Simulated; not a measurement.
# Bands, cutoff and cost in G0W0 for In2Te5 (layers cut from the bulk crystal)

Wanted: a G0W0 gap for In2Te5 (layers cut from the bulk crystal) that is converged in bands and cutoff, or an estimate of the limit.

Calculated with an electronic-structure code; G0W0 on PBEsol, plane waves, PAW; PAW set soft_1.

### 1. The structure

The cell holds 7 atoms: 5 Te and 2 In. Cell: a = 4.229 Å, b = 8.282 Å, c = 31.500 Å, α = 90.0°, β = 90.0°, γ = 75.6°. It derives from In2Te5. Vacuum lies along c.

The structure was relaxed with PBEsol-D3(BJ). The runs that relaxed it are not among those shown. Spin-orbit coupling is left out unless a step names it. The Coulomb interaction is cut off across the vacuum.

### 2. 359 empty bands, screening to 28 eV

G0W0 replaces the xc potential by the self-energy, built once from these orbitals. Only a window of levels is corrected, while the sums run over the empty bands that the input names. This step takes PAW set soft_1 files.

Input file input.yaml:

```yaml
crystal:
  lattice:
    - [4.228487683, -0.0116396108, 0.0]
    - [2.0885094771, 8.0144874126, 0.0]
    - [0.0, 0.0, 31.5]
  atoms:
    - { symbol: Te, position: [0.7840247173, 0.4488648215, 0.4339600375] }
    - { symbol: Te, position: [0.0182698143, 0.9879904907, 0.4453697112] }
    - { symbol: In, position: [0.6253592229, 0.7675202704, 0.4641463237] }
    - { symbol: Te, position: [0.31490829, 0.3883867409, 0.4999985192] }
    - { symbol: In, position: [0.0046794644, 0.0093588637, 0.535814166] }
    - { symbol: Te, position: [0.6116453762, 0.7889277517, 0.5545930285] }
    - { symbol: Te, position: [0.8456464348, 0.3279362512, 0.5660399625] }
  periodic: [true, true, false]
kpoints:
  mp_grid: { grid: [4, 2, 1] }
hamiltonian:
  xc: pbesol
  pseudopotentials: { kind: paw, paw: { folder: soft_1 }, xc_functional: pbe }
scf:
  occupations: { method: fixed }
gw:
  n_empty_bands: 359
  ecut_chi: 28
  qp_bands: [v2, c2]
  qp_kpoints: band_edges
  screening: { model: contour_deformation }
```

Started as:

```sh
$ dft run input.yaml --threads 8 --pin off --max-ram 17510MiB --backend cpu --events-out ev --progress --plain --runs-dir out
```

Numbers of over 12 decimals in the logs are rounded to 6 here.

Output:

```text
Engine: dft, aarch64-unknown-linux-gnu
Pseudopotentials: kind: paw
Pseudopotential: Te, paw, valence charge 16, recommended cutoff 420 eV (normal), soft_1/Te.paw
Pseudopotential: In, paw, valence charge 13, recommended cutoff 420 eV (normal), soft_1/In.paw
Functional definition: PBEsol
  exchange = pbesol_x
  correlation = pbesol_c
Crystal: 7 atoms, lattice volume = 1068.274 Å³
Basis set: ecut = 420 eV, 20775 PW (Γ)
Bands: 64, of which v1, the nominal top of the filled ones, is band 53 counted from 1 (52 counted from 0)
Symmetry: 1 space group operations
Space group: P1 (ITA 1), of the structure as read, at distance tolerance 1.0e-4 Å
k-points: 6 of 8 (time reversal used)
Non-local potential: Te, projectors of the file, l = 0: 2, l = 1: 2, l = 2: 2, l = 3: 1
Non-local potential: In, projectors of the file, l = 0: 2, l = 1: 2, l = 2: 2, l = 3: 1
PAW form: soft (Blöchl's): semilocal exchange-correlation on the pseudo side does not see the compensation charge
PAW frozen core: Te, regenerated for the run's functional, and the local potential with it (the file was generated under x = pbe(κ = 0.804, μ = 0.219515), c = pbe(β = 0.066725))
PAW frozen core: In, regenerated for the run's functional, and the local potential with it (the file was generated under x = pbe(κ = 0.804, μ = 0.219515), c = pbe(β = 0.066725))
PAW one-centre angular grid: Te, 590 points (default); XC on 64 Gauss nodes
PAW one-centre angular grid: In, 590 points (default); XC on 64 Gauss nodes
Initial density: superposition of atomic densities (neutral atoms: chi_scale 0, normalization atom)
Initial wavefunctions: pseudopotential atomic-orbital guess
Functional: x = pbesol(κ = 0.804, μ = 0.123457), c = pbesol(β = 0.046)
iter 1 solved again at ethr=1.18e-3 eV; its pass at ethr=3.10e-3 eV (dr2=1.25e0 eV) is discarded
SCF iter   1: F=—  HF=-45560.236174 eV  |F-HF|=—  |Δ(HF+E_count)|=         —  Δρ=9.41e-3  dr2=1.25e0  ethr=1.18e-3  ⟨swp⟩=2.0  Hψ=1967  notcnv=0  defer=47
preconditioner: auto → Resta (q_TF=auto, 1.856 Å⁻¹)  ε∞=1.5  [insulator: Δε(μ)=1.208 eV  Ē_g=11.669 eV  n_scr=114 (ndim 8)  ℏωp=8.5 eV  f_vac=0.747  ε∞_Penn≈1.5  vacuum switching on, ρ_ref=9.9e-3 e/Å³]
SCF iter   2: F=—  HF=-45559.902582 eV  |F-HF|=—  |Δ(HF+E_count)|=   3.34e-1  Δρ=4.76e-3  dr2=1.85e-1  ethr=1.18e-3  ⟨swp⟩=3.0  Hψ=589  notcnv=0  defer=54
SCF iter   3: F=—  HF=-45559.884873 eV  |F-HF|=—  |Δ(HF+E_count)|=   1.77e-2  Δρ=1.49e-3  dr2=4.10e-2  ethr=1.75e-4  ⟨swp⟩=4.0  Hψ=713  notcnv=0  defer=54
SCF iter   4: F=—  HF=-45559.878637 eV  |F-HF|=—  |Δ(HF+E_count)|=   6.24e-3  Δρ=4.68e-4  dr2=7.34e-3  ethr=3.87e-5  ⟨swp⟩=4.0  Hψ=760  notcnv=0  defer=54
SCF iter   5: F=—  HF=-45559.878442 eV  |F-HF|=—  |Δ(HF+E_count)|=   1.94e-4  Δρ=2.86e-4  dr2=1.05e-2  ethr=6.92e-6  ⟨swp⟩=3.8  Hψ=546  notcnv=0  defer=54
SCF iter   6: F=—  HF=-45559.877751 eV  |F-HF|=—  |Δ(HF+E_count)|=   6.91e-4  Δρ=1.63e-4  dr2=5.09e-4  ethr=6.92e-6  ⟨swp⟩=3.0  Hψ=441  notcnv=0  defer=54
SCF iter   7: F=—  HF=-45559.877786 eV  |F-HF|=—  |Δ(HF+E_count)|=   3.51e-5  Δρ=7.10e-5  dr2=6.09e-5  ethr=4.80e-7  ⟨swp⟩=3.2  Hψ=565  notcnv=0  defer=54
SCF iter   8: F=—  HF=-45559.877804 eV  |F-HF|=—  |Δ(HF+E_count)|=   1.81e-5  Δρ=1.98e-5  dr2=4.13e-6  ethr=5.75e-8  ⟨swp⟩=3.0  Hψ=739  notcnv=0  defer=51
SCF iter   9: F=—  HF=-45559.877807 eV  |F-HF|=—  |Δ(HF+E_count)|=   3.37e-6  Δρ=6.62e-6  dr2=5.60e-7  ethr=3.90e-9  ⟨swp⟩=2.8  Hψ=659  notcnv=0  defer=52
SCF iter  10: F=-45559.877808 eV  HF=-45559.877808 eV  |F-HF|=1.79e-8  |Δ(HF+E_count)|=   6.03e-7  Δρ=1.91e-6  dr2=6.15e-8  ethr=9.43e-11  ⟨swp⟩=27.0  Hψ=2322  notcnv=0
SCF 1 converged in 10 iterations: F = -45559.877808 eV  dr2 = 6.15e-8
  greatest PAW one-centre occupation: 0.999 electrons in one spin orbital (limit 2), on the Te atom at site 3 (counted from 0), in its partial waves of l = 2
NSCF: frozen V_eff on 6 k-points
G₀W₀ screening: q 1/6
[... further progress lines ...]
NSCF: frozen V_eff on 1 k-points
SCF converged after 10 iterations
Free energy (F): -45559.877808 eV
Harris-Foulkes:  -45559.877808 eV  (|F-HF|=1.79e-8)
Internal energy: -45559.877808 eV  (E = F + TS)
E sigma→0 (E₀):  -45559.877808 eV
Fermi energy:    -4.916531 eV
--- Per-component energies (eV) ---
  E_band       = -2795.977750
  E_kinetic    = 1300.701426
  E_local      = -189755.746220  (includes V_loc(G=0)·N_el)
  E_nonlocal   = 997.592350
  E_hartree    = 93940.741521
  E_xc         = -890.564752
  E_vxc        = -687.889461  (∫ρ·V_xc dr)
  E_paw        = -31241.780358  (= ΣΔE_a)
  E_vpaw       = -2532.118175  (= ΣTr[D̂ρ^β])
  E_aug_tail   = 0.000681  (compensation charges beyond the density's cutoff)
  E_ewald      = 80086.831680
  E_core_change = 2.345863  (= ΣΔE_core)
  E_smearing   = -0.000000  (= −TS)
  E_closure    = -0.000000  (closes the sum)
  Σ components = -45559.877808   (vs F -45559.877808, Δ=0.00e0)
--- Band table (eV; the first three rows and the last of 6) ---
  k-point 0: bands = [... 49 lower, -5.6060, -5.4621, -5.4466, -5.1741, -3.8418, -3.5571, -3.4240, -2.8325, ... 7 higher]
  k-point 1: bands = [... 49 lower, -5.8531, -5.7437, -5.1936, -4.9165, -3.5581, -3.2910, -2.8450, -2.3007, ... 7 higher]
  k-point 2: bands = [... 49 lower, -6.1153, -5.7977, -5.3563, -5.2232, -3.2464, -3.0088, -2.7581, -2.3038, ... 7 higher]
  k-point 5: bands = [... 49 lower, -6.4588, -6.0211, -5.9437, -5.7876, -3.3812, -2.9527, -2.6955, -2.0940, ... 7 higher]
  ° read free of the cell's end (the report's vacuum.weakly_bound_levels)
--- G₀W₀: contour deformation, 6 samples at zero and on the imaginary axis and 1 off it, 8 q-points, 359 empty bands' worth ---
  eigenvalues of the whole cell's RPA ε∞ on this k-mesh (on a slab, of 1 + 4πα/V) = 1.1916, 3.7475, 5.0964; static W/v taken at q = 0 is 0.435789
  gw.qp_kpoints: band_edges: 6 of 6 stored k-points solved, in 1 pass; an edge of the gap read off the rows below is read off those points alone
    ik  band        ε_KS         Σx   Σc(E_QP)       V_xc       Z   E_QP_lin       E_QP  E_QP is
     0    52     -5.4466   -15.4420     1.5945   -13.9599  0.7082    -5.3347    -5.3342  root
     0    53     -5.1741   -15.5866     1.5972   -14.0347  0.7221    -5.1289    -5.1288  root
     0    54     -3.8418    -9.6204    -2.5059   -12.9208  0.7336    -3.0164    -3.0474  root
     0    55     -3.5571    -9.2212    -2.9338   -13.0268  0.7422    -2.6469    -2.6853  root
     1    52     -5.1936   -16.0034     1.5742   -14.5447  0.7186    -5.0785    -5.0780  root
     1    53     -4.9165   -15.5908     1.7861   -13.8242  0.7217    -4.8970    -4.8970  root
     1    54     -3.5581    -9.7980    -2.6009   -13.1654  0.7280    -2.7536    -2.7917  root
     1    55     -3.2910    -9.2503    -2.9881   -13.1483  0.7369    -2.3350    -2.3811  root
     2    52     -5.3563   -15.4864     1.8075   -13.6893  0.7171    -5.3459    -5.3459  root
     2    53     -5.2232   -15.0249     1.3483   -13.7933  0.7126    -5.1070    -5.1065  root
     2    54     -3.2464    -9.6488    -2.8969   -13.4630  0.7310    -2.2814    -2.3291  root
     2    55     -3.0088    -9.7327    -2.6389   -13.1388  0.7260    -2.2076    -2.2415  root
     3    52     -5.7397   -14.9842     1.9264   -13.0124  0.7061    -5.7852    -5.7850  root
     3    53     -5.1886   -14.9182     1.2878   -13.7549  0.7126    -5.0647    -5.0641  root
     3    54     -3.1110    -9.4271    -2.6804   -12.8835  0.7291    -2.3029    -2.3350  root
     3    55     -2.7333    -9.3916    -2.9303   -13.1965  0.7269    -1.8167    -1.8587  root
     4    52     -5.9486   -14.8999     1.7279   -13.2005  0.6996    -5.9201    -5.9200  root
     4    53     -5.7827   -14.9149     1.6534   -13.2936  0.7067    -5.7507    -5.7507  root
     4    54     -3.3540    -8.9962    -2.9650   -12.8093  0.7351    -2.4687    -2.5058  root
     4    55     -2.9331    -9.3320    -2.8317   -12.9862  0.7293    -2.0734    -2.1106  root
     5    52     -5.9437   -14.8895     1.7226   -13.1948  0.6995    -5.9159    -5.9158  root
     5    53     -5.7876   -14.8935     1.6288   -13.2994  0.7076    -5.7530    -5.7529  root
     5    54     -3.3812    -8.9980    -2.9241   -12.7643  0.7364    -2.5032    -2.5391  root
     5    55     -2.9527    -9.3776    -2.8277   -13.0369  0.7302    -2.0831    -2.1210  root
```

Elapsed: 2.7 min, on 8 threads of Arm Neoverse V1, shared host; peak memory 12 GiB.

Reading the cycles: dr2 is the Hartree energy of the density residual (eV), the measure of convergence; HF is the Harris–Foulkes estimate of the energy, which meets the free energy F at convergence.

Numbers from this step:

```
bands summed                                 : 412
plane waves in the screening matrix          : 365
q-points in the mesh                         : 8
G0W0 gap on the mesh                         : 1.850 eV
k of the valence top                         : 0, -0.5, 0
k of the conduction bottom                   : 0, 0, 0
starting gap on the mesh                     : 1.075 eV
Z at the valence top                         : 0.7217
Z at the conduction bottom                   : 0.7336
least direct G0W0 gap on the computed points : 2.081 eV
```

The gap on the mesh goes from 1.07 eV to 1.85 eV, a correction of +0.77 eV. Between the two edge states, bare exchange in place of the xc potential would open the gap by 5.07 eV, and correlation takes back 4.29 eV.

### 3. 857 empty bands, screening to 50 eV

Bands and screening cutoff are moved together, since each hides the error of the other.

input.yaml, as its differences from that of step 2:

```diff
@@ -21,5 +21,6 @@
   occupations: { method: fixed }
+  convergence: { dr2_threshold: 1.0e-10 }
 gw:
-  n_empty_bands: 359
-  ecut_chi: 28
+  n_empty_bands: 857
+  ecut_chi: 50.0
   qp_bands: [v2, c2]
```

Output:

```text
[...]
Crystal: 7 atoms, lattice volume = 1068.274 Å³
Basis set: ecut = 420 eV, 20775 PW (Γ)
Bands: 64, of which v1, the nominal top of the filled ones, is band 53 counted from 1 (52 counted from 0)
[... 1 set-up line as in the run before ...]
[...]
k-points: 6 of 8 (time reversal used)
[...]
SCF iter  14: F=-45559.877808 eV  HF=-45559.877808 eV  |F-HF|=8.73e-11  |Δ(HF+E_count)|=  1.02e-10  Δρ=4.59e-8  dr2=8.37e-11  ethr=1.00e-12  ⟨swp⟩=26.8  Hψ=2208  notcnv=0
SCF 1 converged in 14 iterations: F = -45559.877808 eV  dr2 = 8.37e-11
[...]
NSCF: frozen V_eff on 6 k-points
G₀W₀ screening: q 1/6
[... further progress lines ...]
[...]
SCF converged after 14 iterations
Free energy (F): -45559.877808 eV
[...]
Internal energy: -45559.877808 eV  (E = F + TS)
E sigma→0 (E₀):  -45559.877808 eV
Fermi energy:    -4.916442 eV
[...]
--- Band table (eV; the first three rows and the last of 6) ---
  k-point 0: bands = [... 49 lower, -5.6058, -5.4620, -5.4466, -5.1740, -3.8417, -3.5570, -3.4239, -2.8324, ... 7 higher]
  k-point 1: bands = [... 49 lower, -5.8530, -5.7436, -5.1935, -4.9164, -3.5580, -3.2909, -2.8449, -2.3006, ... 7 higher]
  k-point 2: bands = [... 49 lower, -6.1152, -5.7976, -5.3562, -5.2231, -3.2462, -3.0087, -2.7580, -2.3037, ... 7 higher]
  k-point 5: bands = [... 49 lower, -6.4587, -6.0210, -5.9436, -5.7875, -3.3811, -2.9526, -2.6954, -2.0940, ... 7 higher]
  ° read free of the cell's end (the report's vacuum.weakly_bound_levels)
[...]
0    52     -5.4466   -15.4420     1.3254   -13.9599  0.7035    -5.6043    -5.6033  root
     0    53     -5.1740   -15.5866     1.3371   -14.0347  0.7177    -5.3906    -5.3887  root
     0    54     -3.8417    -9.6204    -2.7485   -12.9208  0.7298    -3.2779    -3.2899  root
     0    55     -3.5570    -9.2213    -3.1623   -13.0268  0.7399    -2.8965    -2.9137  root
     1    52     -5.1935   -16.0035     1.2968   -14.5448  0.7137    -5.3564    -5.3554  root
     1    53     -4.9164   -15.5908     1.5201   -13.8242  0.7166    -5.1653    -5.1630  root
     1    54     -3.5580    -9.7981    -2.8027   -13.1654  0.7235    -2.9788    -2.9934  root
     1    55     -3.2909    -9.2503    -3.2510   -13.1483  0.7344    -2.6247    -2.6440  root
[...]
5    52     -5.9436   -14.8895     1.4912   -13.1948  0.6952    -6.1490    -6.1471  root
     5    53     -5.7875   -14.8935     1.3863   -13.2994  0.7033    -5.9972    -5.9954  root
     5    54     -3.3811    -8.9980    -3.1709   -12.7643  0.7342    -2.7711    -2.7858  root
     5    55     -2.9526    -9.3776    -3.0643   -13.0369  0.7271    -2.3411    -2.3576  root
```

Elapsed: 14 min, on 8 threads; peak memory 12 GiB.

Numbers from this step:

```
bands summed                                 : 910
plane waves in the screening matrix          : 875
q-points in the mesh                         : 8
G0W0 gap on the mesh                         : 1.873 eV
k of the valence top                         : 0, -0.5, 0
k of the conduction bottom                   : 0, 0, 0
starting gap on the mesh                     : 1.075 eV
Z at the valence top                         : 0.7166
Z at the conduction bottom                   : 0.7298
least direct G0W0 gap on the computed points : 2.099 eV
```

Against the run with 4×2×1 mesh, 359 empty bands, screening to 28 eV, PAW set soft_1 files, the gap moves by +0.02 eV.

### 4. Side by side

Times are wall times on 8 threads of Arm Neoverse V1, shared host, good to a factor of about two.

```
 mesh           files            frequency  bands summed  cutoff (eV)  start (eV)  G0W0 (eV)     time  host memory (GiB)
4×2×1  PAW set soft_1  contour deformation           412           28       1.075      1.850  2.7 min                 12
4×2×1  PAW set soft_1  contour deformation           910           50       1.075      1.873   14 min                 12
```

The parts of the quasiparticle energy at the two band edges (eV; QP = start + Σx + Σc − Vxc):

| run | edge | start | Σx | Σc | Vxc | Z | QP |
| --- | --- | --- | --- | --- | --- | --- | --- |
| 412 bands | valence top | -4.92 | -15.59 | 1.79 | -13.82 | 0.72 | -4.90 |
| 412 bands | conduction bottom | -3.84 | -9.62 | -2.51 | -12.92 | 0.73 | -3.05 |
| 910 bands | valence top | -4.92 | -15.59 | 1.52 | -13.82 | 0.72 | -5.16 |
| 910 bands | conduction bottom | -3.84 | -9.62 | -2.75 | -12.92 | 0.73 | -3.29 |

### 5. Results

```json
{"412 bands, 28 eV": "1.850 eV", "910 bands, 50 eV": "1.873 eV", "estimated limit in bands and cutoff": "1.89 eV", "mesh and start": "4×2×1, PBEsol"}
```

**Reading.** A line in one over the bands through the two rungs gives 1.89 eV, +0.02 eV from the top rung; with two points alone it is an unchecked estimate. The rungs stand 0.04 eV (412 bands) and 0.02 eV (910 bands) from it. From 412 to 910 bands the gap moves by +0.02 eV while the time grows 5.0-fold. Σc changes by −0.27 eV at the valence top and −0.24 eV at the conduction bottom, so the levels themselves move more than the gap between them. The mesh in the plane is coarse for a sheet; gap and any exciton binding can still move on denser ones. The many-body steps are scalar-relativistic: spin-orbit coupling is not in them.

[Paths, hosts, dates, memory and timing lines, banners, echoed tables and standing remarks are left out of the program output.]

[Logs are printed without paths, hosts, clocks, repeated set-up lines and the standing remarks that a program may print on its own settings, such as how far it seeks lower states.]

[Runs of the session that timed out or met a known fault of the program may be left out.]

[Cells called generated may have been cut or substituted from an entry of the Crystallography Open Database or the Materials Project.]

[Hosts, paths, dates, database ids (printed as entryN), source tags and the programs' standing remarks are cut or masked in the printed files.]
